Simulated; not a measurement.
# B_i (void) in MgO (Fm-3m): charge-transition levels and formation energies

Aim: at which Fermi levels does B_i (void) in MgO (Fm-3m) change its charge? The model is a cell of 54 host atoms with 1 B put in.

Main program and level: unnamed code; place-levels on r2SCAN runs: charge-transition levels and formation energies with image-charge correction and potential alignment at the atomic sites; PAW set soft_1.

The experiments to compare with:

“Electronic structure of alkaline earth and post-transition metal oxides” (2009, arxiv:0908.1581) quotes from earlier work for MgO, rocksalt (bulk crystal): band gap (literature experimental gap) 7.83 eV [Literature value based on experiment; other listed experimental values range from 7.7 to …].

## Step 1: The starting structure

The cell holds 55 atoms: 27 Mg, 27 O and 1 B. Its edges and angles: a = 8.925 Å, b = 8.925 Å, c = 8.925 Å, α = 60.0°, β = 60.0°, γ = 60.0°. It derives from MgO (space group Fm-3m). Nearest the centre at fractional (0.250, 0.250, 0.917): B55 at 0.00 Å, Mg25 at 1.82 Å, O2 at 1.82 Å, Mg19 at 1.82 Å, O24 at 1.82 Å, O12 at 1.82 Å, Mg7 at 1.82 Å, Mg29 at 1.82 Å.

Known beforehand: the electronic dielectric constant, 3.24, and the static one, 10.37, from a response run on this crystal (DFPT, PBEsol) at that run's own cell.

The cell's shortest repeat is 8.9 Å.

## Step 2: The runs of each charge state

A transition level is the Fermi level at which two charge states cost the same, so each charge needs its own total energy, at its own relaxed structure.

Each atom starts 0.05 Å or so off its site in a random direction: a symmetric start keeps its symmetry, and would miss off-centre moves and Jahn–Teller distortions. Forces are taken at one point at (¼, ¼, ¼). The cell holds 1 electron more than the neutral one, with a uniform background that keeps it neutral on the whole.

The sampling was tested on the host first: at the k-points planned (1x1x1 shifted 0.25 0.25 0.25) its energy lies 0.020 eV an atom from the dense-mesh value, under the bound of 0.02 eV set for this test; that bounds the host's error, not the defect's.

One state's input; the others differ in charge, spin, start and seed, and in occupations where the table says so.

The input, qm1.relax/input.yaml:

```yaml
crystal:
  lattice:
    - [0.0, 6.31124291, 6.31124291]
    - [6.31124291, 0.0, 6.31124291]
    - [6.31124291, 6.31124291, 0.0]
  atoms:
    - { symbol: Mg, position: [0.0, 0.0, 0.0] }
    - { symbol: O, position: [0.16666667, 0.16666667, 0.16666667] }
    - { symbol: Mg, position: [0.0, 0.0, 0.33333333] }
[... 2 atom lines left out ...]
    - { symbol: O, position: [0.16666667, 0.16666667, 0.83333333] }
    - { symbol: Mg, position: [0.0, 0.33333333, 0.0] }
    - { symbol: O, position: [0.16666667, 0.5, 0.16666667] }
    - { symbol: Mg, position: [0.0, 0.33333333, 0.33333333] }
[... 2 atom lines left out ...]
    - { symbol: O, position: [0.16666667, 0.5, 0.83333333] }
    - { symbol: Mg, position: [0.0, 0.66666667, 0.0] }
    - { symbol: O, position: [0.16666667, 0.83333333, 0.16666667] }
[... 4 atom lines left out ...]
    - { symbol: Mg, position: [0.33333333, 0.0, 0.0] }
    - { symbol: O, position: [0.5, 0.16666667, 0.16666667] }
    - { symbol: Mg, position: [0.33333333, 0.0, 0.33333333] }
[... 2 atom lines left out ...]
    - { symbol: O, position: [0.5, 0.16666667, 0.83333333] }
    - { symbol: Mg, position: [0.33333333, 0.33333333, 0.0] }
[... 3 atom lines left out ...]
    - { symbol: Mg, position: [0.33333333, 0.33333333, 0.66666667] }
    - { symbol: O, position: [0.5, 0.5, 0.83333333] }
[... 1 atom line left out ...]
    - { symbol: O, position: [0.5, 0.83333333, 0.16666667] }
[... 4 atom lines left out ...]
    - { symbol: Mg, position: [0.66666667, 0.0, 0.0] }
[... 6 atom lines left out ...]
    - { symbol: O, position: [0.83333333, 0.5, 0.16666667] }
[... 10 atom lines left out ...]
    - { symbol: B, position: [0.25, 0.25, 0.916667] }
  host:
    repeats: [3, 3, 3]
    atoms:
      - { symbol: Mg, position: [0.0, 0.0, 0.0] }
      - { symbol: O, position: [0.5, 0.5, 0.5] }
total_charge: -1
basis:
  ecutwfc: 500
  xc_grid: 2
hamiltonian:
  xc: r2scan
  pseudopotentials: { kind: paw, paw: { folder: soft_1 } }
kpoints:
  mp_grid: { grid: [1, 1, 1], shift: [0.25, 0.25, 0.25] }
scf:
  occupations: { method: fixed }
  max_iter: 80
output:
  forces: true
  charged_corrections:
    epsilon: 3.24
    static_epsilon: 10.37
    defect_position: [0.25, 0.25, 0.916667]
relax:
  f_tol: 0.02
  max_steps: 80
  random_displacement: { amplitude: 0.05, seed: 2705 }
checkpoint:
  write: "../qm1.relax.run"
  compress: false
  write_wavefunctions: true
  write_every: 100000
```

Started as:

```
dft run input.yaml --threads 4 --pin off --max-ram 7536MiB --backend cpu --events-out ev --progress --plain --runs-dir out
```

Defect states can disperse in a cell of this size, so the energy is taken again at a 2×2×2 shifted mesh, on the relaxed structure.

The run of this state that the levels use, under r2SCAN:

The input, qm1.point/input.yaml:

```yaml
crystal:
  checkpoint: "../qm1.relax.run"
  host: checkpoint
total_charge: -1
basis:
  ecutwfc: 500
  xc_grid: 2
hamiltonian:
  xc: r2scan
  pseudopotentials: { kind: paw, paw: { folder: soft_1 } }
kpoints:
  mp_grid: { grid: [2, 2, 2], shift: [0.5, 0.5, 0.5] }
scf:
  occupations: { method: fermi_dirac, width: 0.01 }
  max_iter: 80
output:
  forces: true
  eigenvalues: true
  charged_corrections:
    epsilon: 3.24
    static_epsilon: 10.37
    defect_position: [0.25, 0.25, 0.916667]
  eigenstates: { localisation: true }
  populations: true
  band_densities: [{ bands: [v1, v1] }, { bands: [c1, c1] }]
  write_density: true
  write_potential: true
  volumetric_format: npy
checkpoint:
  read: "../qm1.relax.run"
  write: "../qm1.point.run"
  compress: false
  write_wavefunctions: false
  write_every: 100000
```

Relaxations under r2SCAN at one point at (¼, ¼, ¼); times on 4 threads of Arm Neoverse V1, shared host:

```tsv
charge	moment (μB)	occupations	outcome	steps	largest displacement against the far atoms (Å)	time
−1	0	fixed	converged	34	1.75	6 min
0	1	fixed	converged	22	1.72	11 min
+1	0	fixed	converged	17	0.54	3.2 min
+2	1	fixed	converged	15	0.55	6.9 min
−1	2	fixed	converged	16	1.69	7.7 min
```

Single points under r2SCAN at a 2×2×2 shifted mesh; times on 4 threads of Arm Neoverse V1, shared host:

```tsv
charge	moment (μB)	occupations	outcome	time
−1	0	fermi-dirac	converged	69 s
0	1	fermi-dirac	converged	2.4 min
+1	0	fermi-dirac	converged	64 s
+2	1	fermi-dirac	converged	2.6 min
−1	2	fermi-dirac	converged	2.3 min
```

Distances (Å) from B55 to the nearest atoms after relaxation with r2SCAN:

```tsv
charge	moment (μB)	1.	2.	3.	4.	5.	6.
−1	0	O 1.34	Mg 2.14	Mg 2.16	Mg 2.16	Mg 2.26	Mg 2.27
−1	2	O 1.35	Mg 2.13	Mg 2.13	Mg 2.13	Mg 2.31	Mg 2.31
0	1	O 1.27	Mg 2.11	Mg 2.15	Mg 2.15	Mg 2.41	Mg 2.41
+1	0	O 1.53	O 1.54	O 1.60	Mg 2.03	Mg 2.07	Mg 2.11
+2	1	O 1.48	O 1.48	O 1.48	Mg 2.02	Mg 2.15	Mg 2.16
```

## Step 3: Placing the levels, r2SCAN

A charged cell interacts with its images and the background, and its potential has another zero than the host's. place-levels removes the first by a point-charge model, screened by the static dielectric constant since the ions have relaxed around the charge, and the second by comparing potentials at atoms far from the defect.

The host is a run of the defect-free crystal in the same cutoffs, grids and k-points, so that basis and sampling errors cancel in part in the differences. The host is run in a cell of 2 atoms on a matching mesh. Its band edges are searched through the zone by a band path, so the gap is smaller than, or equal to, that on the mesh. Chemical potentials are energies per atom of B (alpha-rhombohedral (B12)), run with the same functional and cutoff.

The input, levels.point.yaml:

```yaml
host:
  run: host.point.run
states: [qm1.point.run, q0_M1.point.run, qp1.point.run, qp2_M1.point.run, qm1_M2.point.run]
geometry_from:
  qm1.point.run: qm1.relax.run
  q0_M1.point.run: q0_M1.relax.run
  qp1.point.run: qp1.relax.run
  qp2_M1.point.run: qp2_M1.relax.run
  qm1_M2.point.run: qm1_M2.relax.run
chemical_potentials:
  B:
    energy: -156.554104
    dataset: <sha256 of the dataset>
epsilon: 3.24
static_epsilon: 10.37
vertical:
  - { from: qm1.point.run, to: qm1.point_neutral.run }
  - { from: qp1.point.run, to: qp1.point_neutral.run }
  - { from: qp2_M1.point.run, to: qp2_M1.point_neutral.run }
  - { from: qm1_M2.point.run, to: qm1_M2.point_neutral.run }
```

Started as:

```
dft place-levels levels.point.yaml -- --threads 4 --pin off --max-ram 7536MiB
```

Numbers of over 12 decimals in the logs are rounded to 6 here.

Output:

```text
[... repeated set-up lines and file paths are left out, and long positions are rounded to six places ...]
(+2/+1) 4.143 eV above the valence edge, 1.535 eV under the conduction edge; not on the lower envelope
(+1/0) 2.340 eV above the valence edge, 3.337 eV under the conduction edge; not on the lower envelope
(0/-1) 4.591 eV above the valence edge, 1.087 eV under the conduction edge
(+2/0) 3.242 eV above the valence edge, 2.436 eV under the conduction edge: charges between them are lowest nowhere
formation energy of charge +2: +1.914 eV with the Fermi level at the valence edge
formation energy of charge +1: +6.057 eV with the Fermi level at the valence edge
formation energy of charge 0: +8.398 eV with the Fermi level at the valence edge
formation energy of charge -1: +12.989 eV with the Fermi level at the valence edge
vertical -1 to 0: no energy, since no alignment is typed
  the change from vertical[0].from (qm1.point.run) to vertical[0].to (qm1.point_neutral.run): by its potential at epsilon 3.24 it stands at 0.168 0.168 0.161, with an rms radius of about 0.8 Å (0.4 0.4 0.5 Å across the planes of the cell's vectors); [...]
vertical +1 to 0: no energy, since no alignment is typed
  the change from vertical[1].from (qp1.point.run) to vertical[1].to (qp1.point_neutral.run): by its potential at epsilon 3.24 it stands at 0.041 0.035 0.893, with an rms radius of about 4.2 Å (2.7 2.7 1.6 Å across the planes of the cell's vectors); [...]
vertical +2 to 0: no energy, since no alignment is typed
  the change from vertical[2].from (qp2_M1.point.run) to vertical[2].to (qp2_M1.point_neutral.run): by its potential at epsilon 3.24 it stands at 0.212 0.212 0.886, with an rms radius of about 3.0 Å (1.7 1.7 1.7 Å across the planes of the cell's vectors); [...]
vertical -1 to 0: no energy, since no alignment is typed
  the change from vertical[3].from (qm1_M2.point.run) to vertical[3].to (qm1_M2.point_neutral.run): by its potential at epsilon 3.24 it stands at 0.494 0.170 0.835, with an rms radius of about 1.3 Å (0.6 0.8 0.9 Å across the planes of the cell's vectors); [...]
  edges by r2scan, gap 5.678 eV; the host is sampled to repeats of 17.85 Å
  the defect's cells are sampled to repeats of 17.85 Å, like sampling
  charge +2: -67624.7182 eV with its correction of +1.366 eV, at epsilon 10.37, aligned at sites: +0.1787 eV, mean over 22 atomic sites at or beyond 4.46 Å from the defect at [0.2500, 0.2500, 0.9167], with +0.000000 for the charge's moments and without [...]
  charge +1: -67612.8909 eV with its correction of +0.395 eV, at epsilon 10.37, aligned at sites: +0.1428 eV, mean over 22 atomic sites at or beyond 4.46 Å from the defect at [0.2500, 0.2500, 0.9167], with +0.000000 for the charge's moments and without [...]
  charge 0: +0.000 eV for its dipole among its images, +0.000 omitted
  charge -1: -67590.5902 eV with its correction of +0.030 eV, at epsilon 10.37, aligned at sites: +0.2224 eV, mean over 22 atomic sites at or beyond 4.46 Å from the defect at [0.2500, 0.2500, 0.9167], with +0.000000 for the charge's moments and without [...]
  charge -1: states[0] (qm1.point.run) stands 0.855 eV higher, with a moment of 0.00 μB against 2.00
  of states[3] (qp2_M1.point.run): it parts from the run at its places by a charge that spreads by about 1.7 Å along one vector (1.3 Å or more is wide), by its potential at epsilon 3.24, taken for that of held ions (one typed too small widens it), where the [...]
  of states[2] (qp1.point.run): it parts from the run at its places by a charge that spreads by about 2.7 Å along one vector (1.3 Å or more is wide), by its potential at epsilon 3.24, taken for that of held ions (one typed too small widens it), where the cell [...]
  of states[1] (q0_M1.point.run): its alignment with the host at atomic sites is doubtful: the mean over the far sites moves by +0.0585 eV from their farther parts to their nearer, more than 0.05 eV. [...]
  of states[4] (qm1_M2.point.run): its alignment with the host at atomic sites is doubtful: the mean over the far sites moves by +0.3054 eV from their farther parts to their nearer, more than 0.05 eV. [...]
  of states[0] (qm1.point.run): its alignment with the host at atomic sites is doubtful: the mean over the far sites moves by +0.3125 eV from their farther parts to their nearer, more than 0.05 eV. [...]
  of vertical[0].from (qm1.point.run): its displacements don't fall off away from the defect: farther atoms stand 0.052 Å off the host's places. [...]
  of vertical[0].to (qm1.point_neutral.run): its displacements don't fall off away from the defect: farther atoms stand 0.052 Å off the host's places. [...]
  of vertical[1].from (qp1.point.run): it parts from the run at its places by a charge that spreads by about 2.7 Å along one vector (1.3 Å or more is wide), by its potential at epsilon 3.24, taken for that of held ions (one typed too small widens it), where [...]
  of vertical[1].to (qp1.point_neutral.run): its moments are held at its close (magnetization.spin_locking), by a field of 0.326 eV a Bohr magneton, and its energy and levels are of the state that this holds: a run that lets them go can end lower; [...]
  of vertical[2].from (qp2_M1.point.run): stability_check_not_made; [...]
  of vertical[2].to (qp2_M1.point_neutral.run): it set out from the moments of a save, which an earlier run chose (saved_moments_taken); [...]
  of vertical[3].from (qm1_M2.point.run): its displacements don't fall off away from the defect: farther atoms stand 0.049 Å off the host's places. [...]
  of vertical[3].to (qm1_M2.point_neutral.run): its displacements don't fall off away from the defect: farther atoms stand 0.049 Å off the host's places. [...]
```

Elapsed: 0.65 s, on 4 threads of Arm Neoverse V1, shared host.

Levels between the charges placed, in eV above the valence top:

```tsv
	gap (eV)	(+2/+1)	(+1/0)	(0/−1)
r2SCAN	5.68	4.14	2.34	4.59
```

Corrections by state:

```tsv
charge	moment (μB)	image terms and alignment (eV)	band filling (eV)	ε used	over the lowest of its charge, as the program ranks them, band filling apart (eV)
+2	1.0	1.366	-	10.37	0.000
+1	0.0	0.395	-	10.37	0.000
0	1.0	0.000	-	-	0.000
−1	2.0	0.030	-	10.37	0.000
−1	0.0	0.029	-	10.37	0.855
```

The charged structures listed were also run neutral, and place-levels reads from each pair, by the potential or the spins, how wide the charge is by which they differ; that can be the carrier of either run.

```tsv
charge	rms radius (Å)	spread where it is widest against the cell (Å)	wide from (Å)	reading
+2	3.0	1.74	1.26	wide
+1	4.2	2.70	1.26	wide
−1	1.3	0.85	1.26	narrow
```

The neutral runs of these pairs need not share the spin of the lowest neutral state, and very wide values only mean spread over the cell.

From the program's caveats on the states, each cut to its opening words:

- charge +2 (1 μB): it parts from the run at its places by a charge that spreads by about 1.7 Å along one vector (1.3 Å or more is wide), by its potential at epsilon 3.24, taken [...]
- charge +2 (1 μB), 0 (1 μB), −1 (2 μB): flagged: stability check not made
- charge +1: it parts from the run at its places by a charge that spreads by about 2.7 Å along one vector (1.3 Å or more is wide), by its potential at epsilon 3.24, taken [...]
- charge 0 (1 μB): its alignment with the host at atomic sites is doubtful: the mean over the far sites moves by +0.0585 eV from their farther parts to their nearer, more than [...]
- charge −1 (2 μB): its alignment with the host at atomic sites is doubtful: the mean over the far sites moves by +0.3054 eV from their farther parts to their nearer, more than [...]
- charge −1 (2 μB): its displacements don't fall off away from the defect: farther atoms stand 0.049 Å off the host's places
- charge −1: its alignment with the host at atomic sites is doubtful: the mean over the far sites moves by +0.3125 eV from their farther parts to their nearer, more than [...]
- charge −1: its displacements don't fall off away from the defect: farther atoms stand 0.052 Å off the host's places

The host's formation energy from the elements is -2.963 eV per atom; it sets how far the chemical potentials can move.

Limit set by the element alone; other compounds of these elements are not counted. Chemical potentials from the elements' reference states: Mg 0.00 eV, O -5.93 eV, B 0.00 eV. Formation energy by charge state (Mg-rich; gap 5.68 eV):

```tsv
charge	at valence top (eV)	at conduction bottom (eV)	correction included (eV)
+2	1.91	13.27	1.37
+1	6.06	11.73	0.40
0	8.40	8.40	0.00
−1	12.99	7.31	0.03
```

(Fermi level (eV), lowest formation energy (eV)): (0.00, 1.91), (0.52, 2.95), (1.03, 3.98), (1.55, 5.01), (2.06, 6.04), (2.58, 7.07), (3.10, 8.11), (3.61, 8.40), (4.13, 8.40), (4.65, 8.34), (5.16, 7.83), (5.68, 7.31)

Limit set by the element alone; other compounds of these elements are not counted. Chemical potentials from the elements' reference states: O 0.00 eV, Mg -5.93 eV, B 0.00 eV. Formation energy by charge state (O-rich; gap 5.68 eV):

```tsv
charge	at valence top (eV)	at conduction bottom (eV)	correction included (eV)
+2	1.91	13.27	1.37
+1	6.06	11.73	0.40
0	8.40	8.40	0.00
−1	12.99	7.31	0.03
```

```tsv
Fermi level (eV)	lowest formation energy (eV)
0.00	1.91
0.52	2.95
1.03	3.98
1.55	5.01
2.06	6.04
2.58	7.07
3.10	8.11
3.61	8.40
4.13	8.40
4.65	8.34
5.16	7.83
5.68	7.31
```

## Step 4: The same at the relaxations' own k-points

The relaxations' own energies give the levels at their sampling, for comparison.

The input, levels.relax_mesh.yaml:

```yaml
host:
  run: host.relax.run
states: [qm1.relax.run, q0_M1.relax.run, qp1.relax.run, qp2_M1.relax.run, qm1_M2.relax.run]
chemical_potentials:
  B:
    energy: -156.554104
    dataset: <sha256 of the dataset>
```

Started as:

```
dft place-levels levels.relax_mesh.yaml -- --threads 4 --pin off --max-ram 7536MiB
```

Output:

```text
[...]
(0/-1) 4.544 eV above the valence edge, 1.115 eV under the conduction edge
[...]
formation energy of charge +2: +1.850 eV with the Fermi level at the valence edge
formation energy of charge +1: +5.861 eV with the Fermi level at the valence edge
formation energy of charge 0: +8.254 eV with the Fermi level at the valence edge
formation energy of charge -1: +12.798 eV with the Fermi level at the valence edge
  edges by r2scan, gap 5.659 eV; the host is sampled to repeats of 8.93 Å
[... the lines on each state left out ...]
```

It took 0.18 s on 4 threads.

Levels between neighbouring charges, in eV above the valence top:

```tsv
	gap (eV)	(+2/+1)	(+1/0)	(0/−1)
one point at (¼, ¼, ¼)	5.66	4.01	2.39	4.54
a 2×2×2 shifted mesh	5.68	4.14	2.34	4.59
```

Going from one point at (¼, ¼, ¼) to a 2×2×2 shifted mesh moves the levels that carry no band-filling term by up to 0.13 eV and formation energies against the elements by up to 0.20 eV.

## Step 5: Results

```yaml
gap_of_the_host: 5.68 eV (r2SCAN)
level_plus_2_plus_1: 4.14 eV above the valence top, not a change between lowest states
level_plus_1_over_0: 2.34 eV above the valence top, not a change between lowest states
level_0_minus_1: 4.59 eV above the valence top
level_plus_2_over_0: 3.24 eV above the valence top
lowest_of_the_charges_placed_just_above_the_valence_top_0p02_ev: +2
lowest_of_the_charges_placed_just_below_the_conduction_bottom_0p02_ev: −1
lowest_formation_energy_at_mid_gap_of_the_charges_run_mg_rich: 7.59 eV
lowest_formation_energy_at_mid_gap_of_the_charges_run_o_rich: 7.59 eV
```

Of the charges placed (−1, 0, +1 and +2), the lowest changes at 3.24 eV (+2/0) and 4.59 eV (0/−1) above the valence top, in a gap of 5.68 eV. (+2/0) passes over charge +1, which lies 0.90 eV above the two there; a lower structure or spin state of it, if missed, would change that. Charges above +2 and below −1 were not placed, so these runs say nothing of levels that involve them. States placed: +2 at 1 μB; +1 at 0 μB; 0 at 1 μB; −1 at 2 μB and 0 μB. Other spin states or structures, where not listed, weren't placed. At charge −1 and 0 the atom put in ends up to 1.7 Å from its starting place, so the name tells the start alone and the levels can join different sites. B is taken at its element; compounds, which aren't counted here, bound the chemical potentials and would shift these formation energies. Going from one point at (¼, ¼, ¼) to a 2×2×2 shifted mesh moves the levels that carry no band-filling term by up to 0.13 eV and formation energies against the elements by up to 0.20 eV. The program doubts the alignment of potentials for at least one state, a sign that the cell is small. Limits: the images are only 8.9 Å apart; r2SCAN makes the gap too small and tends to spread out bound carriers; where a gas molecule sets a chemical potential or the host's formation energy, its binding is uncorrected; force components of up to 0.15 eV/Å remain in a run at the final settings.

Calculation against experiment:

| quantity | measured | r2SCAN |
| --- | --- | --- |
| band gap (least gap of the host) (eV) | 7.83 | 5.68 (-2.15 eV) |

Measured values from arxiv:0908.1581 (2009).

Verdict: The band gap is off by -2.15 eV: a clear miss. Local and semilocal functionals usually give gaps below the measured ones. Zero-point and thermal motion shift the measured gap.

[Logs are printed without paths, hosts, clocks, repeated set-up lines and the standing remarks that a program may print on its own settings, such as how far it seeks lower states.]

[Hosts, paths, dates, database ids (printed as entryN), source tags and the programs' standing remarks are cut or masked in the printed files.]

[Where a table of states has a column of steps, it counts the stored structures, which are thinned; the runs took as many ionic steps or more.]

[A defect's name tells the site on which it was built; relaxed atoms can leave that site.]

[For some hosts the program warned that the k-mesh of the response run may be too coarse for force constants and the static dielectric constant; such warnings are not shown here.]
